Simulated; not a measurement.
**H_Br (0) in a 60-atom cell of Li6MgBr8 (Fm-3m)**

Wanted: the geometry of H_Br at charge 0 in Li6MgBr8 (Fm-3m), and the states that it brings. We take a cell of 60 host atoms with 1 Br taken out and 1 H put in.

Method: plane-wave PAW DFT, PBEsol; relaxation and single points of a defect supercell.

## (1) The starting structure

The cell holds 60 atoms: 24 Li, 4 Mg, 31 Br and 1 H. Its edges and angles: a = 10.847 Å, b = 10.847 Å, c = 10.847 Å, α = 90.0°, β = 90.0°, γ = 90.0°. It derives from Li6MgBr8 (space group Fm-3m). Nearest the centre at fractional (0.500, 0.500, 0.755): H52 at 0.00 Å, Mg28 at 2.66 Å, Li12 at 2.71 Å, Li16 at 2.71 Å, Li7 at 2.71 Å, Li2 at 2.71 Å, Br40 at 3.76 Å, Br48 at 3.76 Å.

Screening for the image-charge correction: ε∞ = 3.52, ε0 = 11.03, from a response run on this crystal (DFPT, PBEsol) at that run's own cell.

The cell's shortest repeat is 10.8 Å.

## (2) Relaxation, PBEsol

Random displacements of about 0.05 Å break the site symmetry at the start, so that the relaxation can reach a distorted minimum if there is one. Forces are taken at one point at (¼, ¼, ¼).

q0.relax/input.yaml reads:

```yaml
crystal:
  lattice:
    - [10.84714592, 0.0, 0.0]
    - [0.0, 10.84714592, 0.0]
    - [0.0, 0.0, 10.84714592]
  atoms:
    - { symbol: Li, position: [0.25, 0.0, 0.25] }
    - { symbol: Li, position: [0.25, 0.5, 0.75] }
    - { symbol: Li, position: [0.75, 0.0, 0.75] }
    - { symbol: Li, position: [0.75, 0.5, 0.25] }
    - { symbol: Li, position: [0.0, 0.25, 0.25] }
    - { symbol: Li, position: [0.0, 0.75, 0.75] }
    - { symbol: Li, position: [0.5, 0.25, 0.75] }
    - { symbol: Li, position: [0.5, 0.75, 0.25] }
    - { symbol: Li, position: [0.0, 0.25, 0.75] }
    - { symbol: Li, position: [0.0, 0.75, 0.25] }
    - { symbol: Li, position: [0.5, 0.25, 0.25] }
    - { symbol: Li, position: [0.5, 0.75, 0.75] }
    - { symbol: Li, position: [0.25, 0.0, 0.75] }
    - { symbol: Li, position: [0.25, 0.5, 0.25] }
    - { symbol: Li, position: [0.75, 0.0, 0.25] }
    - { symbol: Li, position: [0.75, 0.5, 0.75] }
    - { symbol: Li, position: [0.25, 0.25, 0.0] }
    - { symbol: Li, position: [0.25, 0.75, 0.5] }
    - { symbol: Li, position: [0.75, 0.25, 0.5] }
    - { symbol: Li, position: [0.75, 0.75, 0.0] }
    - { symbol: Li, position: [0.25, 0.25, 0.5] }
    - { symbol: Li, position: [0.25, 0.75, 0.0] }
    - { symbol: Li, position: [0.75, 0.25, 0.0] }
    - { symbol: Li, position: [0.75, 0.75, 0.5] }
    - { symbol: Mg, position: [0.0, 0.0, 0.0] }
    - { symbol: Mg, position: [0.0, 0.5, 0.5] }
    - { symbol: Mg, position: [0.5, 0.0, 0.5] }
    - { symbol: Mg, position: [0.5, 0.5, 0.0] }
    - { symbol: Br, position: [0.25, 0.25, 0.25] }
    - { symbol: Br, position: [0.25, 0.75, 0.75] }
    - { symbol: Br, position: [0.75, 0.25, 0.75] }
    - { symbol: Br, position: [0.75, 0.75, 0.25] }
    - { symbol: Br, position: [0.25, 0.25, 0.75] }
    - { symbol: Br, position: [0.25, 0.75, 0.25] }
    - { symbol: Br, position: [0.75, 0.25, 0.25] }
    - { symbol: Br, position: [0.75, 0.75, 0.75] }
    - { symbol: Br, position: [0.0, 0.24494824, 0.0] }
    - { symbol: Br, position: [0.0, 0.74494824, 0.5] }
    - { symbol: Br, position: [0.5, 0.24494824, 0.5] }
    - { symbol: Br, position: [0.5, 0.74494824, 0.0] }
    - { symbol: Br, position: [0.25505176, 0.0, 0.5] }
    - { symbol: Br, position: [0.25505176, 0.5, 0.0] }
    - { symbol: Br, position: [0.75505176, 0.0, 0.0] }
    - { symbol: Br, position: [0.75505176, 0.5, 0.5] }
    - { symbol: Br, position: [0.24494824, 0.0, 0.0] }
    - { symbol: Br, position: [0.24494824, 0.5, 0.5] }
    - { symbol: Br, position: [0.74494824, 0.0, 0.5] }
    - { symbol: Br, position: [0.74494824, 0.5, 0.0] }
    - { symbol: Br, position: [0.0, 0.0, 0.75505176] }
    - { symbol: Br, position: [0.0, 0.5, 0.25505176] }
    - { symbol: Br, position: [0.5, 0.0, 0.25505176] }
    - { symbol: Br, position: [0.5, 0.5, 0.75505176] }
    - { symbol: Br, position: [0.0, 0.0, 0.24494824] }
    - { symbol: Br, position: [0.0, 0.5, 0.74494824] }
    - { symbol: Br, position: [0.5, 0.0, 0.74494824] }
    - { symbol: Br, position: [0.5, 0.5, 0.24494824] }
    - { symbol: Br, position: [0.0, 0.25505176, 0.5] }
    - { symbol: Br, position: [0.0, 0.75505176, 0.0] }
    - { symbol: Br, position: [0.5, 0.25505176, 0.0] }
    - { symbol: Br, position: [0.5, 0.75505176, 0.5] }
  supercell: [1, 1, 1]
  defects: [{ substitution: { at: 51, symbol: H } }]
basis:
  ecutwfc: 420
  xc_grid: 2
hamiltonian:
  xc: pbesol
kpoints:
  mp_grid: { grid: [1, 1, 1], shift: [0.25, 0.25, 0.25] }
scf:
  occupations: { method: fixed }
  max_iter: 80
output:
  forces: true
  charged_corrections: { epsilon: 3.52, static_epsilon: 11.03 }
relax:
  f_tol: 0.02
  max_steps: 80
  random_displacement: { amplitude: 0.05, seed: 4167 }
checkpoint:
  write: "../q0.relax.run"
  compress: false
  write_wavefunctions: true
  write_every: 100000
```

Started as:

```
$ dft run input.yaml --threads 4 --pin off --max-ram 7536MiB --backend cpu --events-out ev --progress --plain --runs-dir out
```

Numbers of over 12 decimals in the logs are rounded to 6 here.

Output:

```text
[... repeated set-up lines and file paths are left out, and long positions are rounded to six places ...]
Engine: dft, aarch64-unknown-linux-gnu
Pseudopotentials: kind: paw
Pseudopotential: Li, paw, valence charge 3, recommended cutoff 420 eV (normal), Li.paw
Pseudopotential: Mg, paw, valence charge 10, recommended cutoff 420 eV (normal), Mg.paw
Pseudopotential: Br, paw, valence charge 7, recommended cutoff 420 eV (normal), Br.paw
Pseudopotential: H, paw, valence charge 1, recommended cutoff 420 eV (normal), H.paw
Functional definition: PBEsol
  exchange = pbesol_x
  correlation = pbesol_c
Crystal: 60 atoms, lattice volume = 1276.281 Å³
Basis set: ecut = 420 eV, 24885 PW (Γ), exchange–correlation on 150×150×150 points (8 copies of the dense FFT grid, shifted against one another)
Bands: 225, of which v1, the nominal top of the filled ones, is band 165 counted from 1 (164 counted from 0)
Symmetry: 1 space group operations
k-points: 1
Non-local potential: Li, projectors of the file, l = 0: 3, l = 1: 2, l = 2: 1
Non-local potential: Mg, projectors of the file, l = 0: 3, l = 1: 2, l = 2: 1
Non-local potential: Br, projectors of the file, l = 0: 2, l = 1: 2, l = 2: 2
Non-local potential: H, projectors of the file, l = 0: 2, l = 1: 1
PAW form: soft (Blöchl's): semilocal exchange-correlation on the pseudo side does not see the compensation charge
PAW frozen core: Mg, regenerated for the run's functional, and the local potential with it (the file was generated under x = pbe(κ = 0.804, μ = 0.219515), c = pbe(β = 0.066725))
PAW frozen core: Br, regenerated for the run's functional, and the local potential with it (the file was generated under x = pbe(κ = 0.804, μ = 0.219515), c = pbe(β = 0.066725))
PAW one-centre angular grid: Li, 110 points (default); XC on 64 Gauss nodes
PAW one-centre angular grid: Mg, 110 points (default); XC on 64 Gauss nodes
PAW one-centre angular grid: Br, 110 points (default); XC on 64 Gauss nodes
PAW one-centre angular grid: H, 110 points (default); XC on 64 Gauss nodes
Initial density: superposition of atomic densities (neutral atoms: chi_scale 0, normalization atom), corrected by the library's trained network
Initial wavefunctions: pseudopotential atomic-orbital guess
Functional: x = pbesol(κ = 0.804, μ = 0.123457), c = pbesol(β = 0.046)
SCF iter   1: F=—  HF=-97455.922127 eV  |F-HF|=—  |Δ(HF+E_count)|=         —  Δρ=2.58e-3  dr2=1.18e-1  ethr=1.77e-3  ⟨swp⟩=7.0  Hψ=916  notcnv=0  defer=57
preconditioner: auto → Resta (q_TF=auto, 2.178 Å⁻¹)  ε∞=2.9  [insulator: Δε(μ)=3.877 eV  Ē_g=12.033 eV  n_scr=250 (ndim 8)  ℏωp=16.4 eV  f_vac=0.009  ε∞_Penn≈2.9]
SCF iter   2: F=—  HF=-97455.886646 eV  |F-HF|=—  |Δ(HF+E_count)|=   3.55e-2  Δρ=1.22e-3  dr2=2.54e-2  ethr=3.59e-5  ⟨swp⟩=3.0  Hψ=349  notcnv=0  defer=58
SCF iter   3: F=—  HF=-97455.882510 eV  |F-HF|=—  |Δ(HF+E_count)|=   4.14e-3  Δρ=2.77e-4  dr2=1.01e-3  ethr=7.70e-6  ⟨swp⟩=5.0  Hψ=336  notcnv=0  defer=58
SCF iter   4: F=—  HF=-97455.881461 eV  |F-HF|=—  |Δ(HF+E_count)|=   1.05e-3  Δρ=6.42e-5  dr2=6.03e-5  ethr=3.07e-7  ⟨swp⟩=2.0  Hψ=390  notcnv=0  defer=58
iter 5 did not close the SCF: its close was put off for the readings that it lacked (scf_convergence_deferred on its scf_iter line)
SCF iter   5: F=-97455.881476 eV  HF=-97455.881474 eV  |F-HF|=2.47e-6  |Δ(HF+E_count)|=   1.27e-5  Δρ=1.58e-5  dr2=3.70e-6  ethr=1.83e-8  ⟨swp⟩=2.0  Hψ=336  notcnv=0  defer=58
SCF iter   6: F=-97455.881477 eV  HF=-97455.881476 eV  |F-HF|=1.23e-7  |Δ(HF+E_count)|=   2.95e-6  Δρ=3.25e-6  dr2=2.65e-7  ethr=1.12e-9  ⟨swp⟩=2.0  Hψ=659  notcnv=0
SCF 1 converged in 6 iterations: F = -97455.881477 eV  dr2 = 2.65e-7
  greatest PAW one-centre occupation: 1.000 electrons in one spin orbital (limit 2), on the Mg atom at site 24 (counted from 0), in its partial waves of l = 0
relax step   1: F+E_penalty+E_count = -97455.88147659 eV  Δ(F+E_penalty+E_count) = +0.000e0 eV  max|allowed force component| = 7.616e-1 eV/Å  Δτ_max = 0.0000 Å  (6 SCF iters, dr2 threshold 1.00e-5 eV, accepted)
[... the SCF cycles and remarks between the steps are left out from here to the last step ...]
relax step   2: F+E_penalty+E_count = -97456.26807126 eV  Δ(F+E_penalty+E_count) = -3.866e-1 eV  max|allowed force component| = 7.098e-1 eV/Å  Δτ_max = 0.1950 Å  (5 SCF iters, dr2 threshold 3.63e-5 eV, accepted)
relax step   3: F+E_penalty+E_count = -97456.52512470 eV  Δ(F+E_penalty+E_count) = -2.571e-1 eV  max|allowed force component| = 5.003e-1 eV/Å  Δτ_max = 0.1957 Å  (5 SCF iters, dr2 threshold 3.15e-5 eV, accepted)
relax step   4: F+E_penalty+E_count = -97456.58262127 eV  Δ(F+E_penalty+E_count) = -5.750e-2 eV  max|allowed force component| = 6.156e-1 eV/Å  Δτ_max = 0.1968 Å  (5 SCF iters, dr2 threshold 1.00e-4 eV, accepted)
relax step   5: F+E_penalty+E_count = -97456.61616246 eV  Δ(F+E_penalty+E_count) = -3.354e-2 eV  max|allowed force component| = 1.045e-1 eV/Å  Δτ_max = 0.0923 Å  (5 SCF iters, dr2 threshold 1.00e-4 eV, accepted)
relax step   6: F+E_penalty+E_count = -97456.61885276 eV  Δ(F+E_penalty+E_count) = -2.690e-3 eV  max|allowed force component| = 1.144e-1 eV/Å  Δτ_max = 0.0661 Å  (5 SCF iters, dr2 threshold 6.83e-7 eV, accepted)
relax step   7: F+E_penalty+E_count = -97456.62615734 eV  Δ(F+E_penalty+E_count) = -7.305e-3 eV  max|allowed force component| = 7.134e-2 eV/Å  Δτ_max = 0.0393 Å  (5 SCF iters, dr2 threshold 8.18e-7 eV, accepted)
relax step   8: F+E_penalty+E_count = -97456.63358163 eV  Δ(F+E_penalty+E_count) = -7.424e-3 eV  max|allowed force component| = 7.069e-2 eV/Å  Δτ_max = 0.1088 Å  (5 SCF iters, dr2 threshold 1.98e-6 eV, accepted)
relax step   9: F+E_penalty+E_count = -97456.66471656 eV  Δ(F+E_penalty+E_count) = -3.113e-2 eV  max|allowed force component| = 1.055e-1 eV/Å  Δτ_max = 0.1978 Å  (6 SCF iters, dr2 threshold 1.94e-6 eV, accepted)
relax step  10: F+E_penalty+E_count = -97456.68437455 eV  Δ(F+E_penalty+E_count) = -1.966e-2 eV  max|allowed force component| = 2.521e-1 eV/Å  Δτ_max = 0.1960 Å  (5 SCF iters, dr2 threshold 1.09e-5 eV, accepted)
relax step  11: F+E_penalty+E_count = -97456.69907836 eV  Δ(F+E_penalty+E_count) = -1.470e-2 eV  max|allowed force component| = 8.558e-2 eV/Å  Δτ_max = 0.2000 Å  (4 SCF iters, dr2 threshold 6.36e-5 eV, accepted)
relax step  12: F+E_penalty+E_count = -97456.70968064 eV  Δ(F+E_penalty+E_count) = -1.060e-2 eV  max|allowed force component| = 8.353e-3 eV/Å  Δτ_max = 0.0522 Å  (5 SCF iters, dr2 threshold 8.44e-7 eV, accepted)
iter 1 solved again at ethr=1.99e-10 eV; its pass at ethr=3.10e-3 eV (dr2=6.58e-7 eV) is discarded
SCF iter   1: F=—  HF=-97456.709707 eV  |F-HF|=—  |Δ(HF+E_count)|=         —  Δρ=6.32e-6  dr2=6.94e-7  ethr=1.99e-10  ⟨swp⟩=3.0  Hψ=753  notcnv=0  defer=54
SCF iter   2: F=—  HF=-97456.709681 eV  |F-HF|=—  |Δ(HF+E_count)|=   2.62e-5  Δρ=2.96e-6  dr2=1.39e-7  ethr=1.99e-10  ⟨swp⟩=4.0  Hψ=496  notcnv=0  defer=54
SCF iter   3: F=-97456.709681 eV  HF=-97456.709681 eV  |F-HF|=4.70e-8  |Δ(HF+E_count)|=   5.80e-8  Δρ=1.97e-6  dr2=5.89e-8  ethr=3.03e-11  ⟨swp⟩=3.0  Hψ=555  notcnv=0
SCF 13 converged in 3 iterations: F = -97456.709681 eV  dr2 = 5.89e-8
relax step  13: F+E_penalty+E_count = -97456.70968071 eV  Δ(F+E_penalty+E_count) = -7.320e-8 eV  max|allowed force component| = 8.367e-3 eV/Å  Δτ_max = 0.0000 Å  (3 SCF iters, accepted)
NSCF: frozen V_eff on 1 k-points
the band table was solved once a step of the walk had ended and its energy, with any forces and stress, was formed, with the checks that follow a solve (1273 applications of the Hamiltonian). They found nothing against the state; [...]
SCF converged after 3 iterations
Free energy (F): -97456.709681 eV
Harris-Foulkes:  -97456.709681 eV  (|F-HF|=4.70e-8)
Internal energy: -97456.709681 eV  (E = F + TS)
E sigma→0 (E₀):  -97456.709681 eV
Fermi energy:    2.317842 eV
--- Per-component energies (eV) ---
  E_band       = -4015.083741
  E_kinetic    = 4995.903939
  E_local      = -17164.282490  (includes V_loc(G=0)·N_el)
  E_nonlocal   = 1780.361467
  E_hartree    = 5432.708110
  E_xc         = -8508.540368
  E_vxc        = -3739.212169  (∫ρ·V_xc dr)
  E_paw        = -69884.949624  (= ΣΔE_a)
  E_vpaw       = -753.269185  (= ΣTr[D̂ρ^β])
  E_aug_tail   = -0.000761  (compensation charges beyond the density's cutoff)
  E_ewald      = -14111.005782
  E_core_change = 3.095829  (= ΣΔE_core)
  E_smearing   = -0.000000  (= −TS)
  E_closure    = 0.000000  (closes the sum)
  Σ components = -97456.709681   (vs F -97456.709681, Δ=0.00e0)
--- Forces (eV/Å), atoms counted from 1 ---
  atom   1  Li     0.00043172    -0.00149623     0.00004500
  atom   2  Li    -0.00475953     0.00174196    -0.00254866
  [... 4 atoms left out ...]
  atom   7  Li    -0.00395814     0.00253687    -0.00097237
  [... 4 atoms left out ...]
  atom  12  Li    -0.00182375     0.00521717    -0.00266638
  [... 3 atoms left out ...]
  atom  16  Li    -0.00101845     0.00351039    -0.00158537
  [... 11 atoms left out ...]
  atom  28  Mg     0.00315555    -0.00109353     0.00381444
  [... 11 atoms left out ...]
  atom  40  Br     0.00161726    -0.00274408    -0.00117938
  [... 1 atom left out ...]
  atom  42  Br     0.00119967    -0.00198407    -0.00012953
  [... 5 atoms left out ...]
  atom  48  Br     0.00153200    -0.00330141     0.00265269
  [... 3 atoms left out ...]
  atom  52  H     -0.00828602     0.00606678    -0.00136161
  [... 6 atoms left out ...]
  atom  59  Br     0.00537637    -0.00145511     0.00118656
  [... 1 atom left out ...]
  max |Σ_I F_I| component: 5.07e-5 eV/Å
--- Band table (eV) ---
  k-point 0: bands = ["-71.5410", "-71.5390", "-71.5307", "-71.2555", [... 217 left out ...] "10.9033", "10.9205", "10.9609", "10.9656"]
--- Relaxed structure (13 steps of the walk, 13 accepted, 0 SCFs on fresh bases) ---
  F+E_penalty+E_count = -97456.70968071 eV   max|allowed force component| = 8.367e-3 eV/Å
  atoms:
    - { symbol: Li, position: [0.248849, 0.001230, 0.249824] }
    - { symbol: Li, position: [0.290077, 0.503729, 0.758986] }
    [... 4 atoms left out ...]
    - { symbol: Li, position: [0.499911, 0.228833, 0.750327] }
    [... 4 atoms left out ...]
    - { symbol: Li, position: [0.495980, 0.709639, 0.759241] }
    [... 3 atoms left out ...]
    - { symbol: Li, position: [0.770754, 0.499757, 0.750574] }
    [... 11 atoms left out ...]
    - { symbol: Mg, position: [0.491456, 0.507970, -0.020029] }
    [... 11 atoms left out ...]
    - { symbol: Br, position: [0.496998, 0.752472, 0.001732] }
    [... 1 atom left out ...]
    - { symbol: Br, position: [0.247070, 0.502634, 0.001580] }
    [... 5 atoms left out ...]
    - { symbol: Br, position: [0.737997, 0.502737, -0.008656] }
    [... 3 atoms left out ...]
    - { symbol: H, position: [0.470447, 0.529190, 0.804522] }
    [... 6 atoms left out ...]
    - { symbol: Br, position: [0.496695, 0.261336, -0.008572] }
    [... 1 atom left out ...]
```

Elapsed: 2.2 min, on 4 threads of Arm Neoverse V1, shared host; peak memory 1.8 GiB.

Relaxation path:

```
step  energy less that of the first step (eV)  largest force component (eV/Å)
   1                                   0.0000                          0.7616
   2                                  -0.3866                          0.7098
   3                                  -0.6436                          0.5003
   4                                  -0.7011                          0.6156
   5                                  -0.7347                          0.1045
   6                                  -0.7374                          0.1144
   7                                  -0.7447                          0.0713
   8                                  -0.7521                          0.0707
   9                                  -0.7832                          0.1055
  10                                  -0.8029                          0.2521
  11                                  -0.8176                          0.0856
  12                                  -0.8282                          0.0084
  13                                  -0.8282                          0.0084
```

The atoms that moved most (Å, from the sites as typed, ahead of the random displacement, the mean shift of all atoms taken out):

```
atom      dx      dy      dz  length
 H52  -0.311   0.312   0.537   0.695
 Li2   0.444   0.036   0.098   0.456
Li12  -0.034  -0.442   0.101   0.455
Mg28  -0.083   0.082  -0.217   0.246
Li16   0.234  -0.007   0.007   0.235
 Li7   0.008  -0.234   0.004   0.234
Br48  -0.066   0.025  -0.093   0.117
Br59  -0.027   0.064  -0.093   0.115
```

The largest force component ends at 0.0084 eV/Å, within the tolerance of 0.02 eV/Å. The energy fell by 0.83 eV, counted from the randomly displaced start.

Neighbours of H52 at the end:

```
atom  distance (Å)
Mg28         1.930
 Li2         2.037
Li12         2.037
Br42         3.244
Br40         3.244
Li16         3.325
 Li7         3.326
Br30         3.412
```

[end of part 1 of 2]

[Logs are printed without paths, hosts, clocks, repeated set-up lines and the standing remarks that a program may print on its own settings, such as how far it seeks lower states.]

[Hosts, paths, dates, database ids (printed as entryN), source tags and the programs' standing remarks are cut or masked in the printed files.]

[A defect's name tells the site on which it was built; relaxed atoms can leave that site.]

[For some hosts the program warned that the k-mesh of the response run may be too coarse for force constants and the static dielectric constant; such warnings are not shown here.]
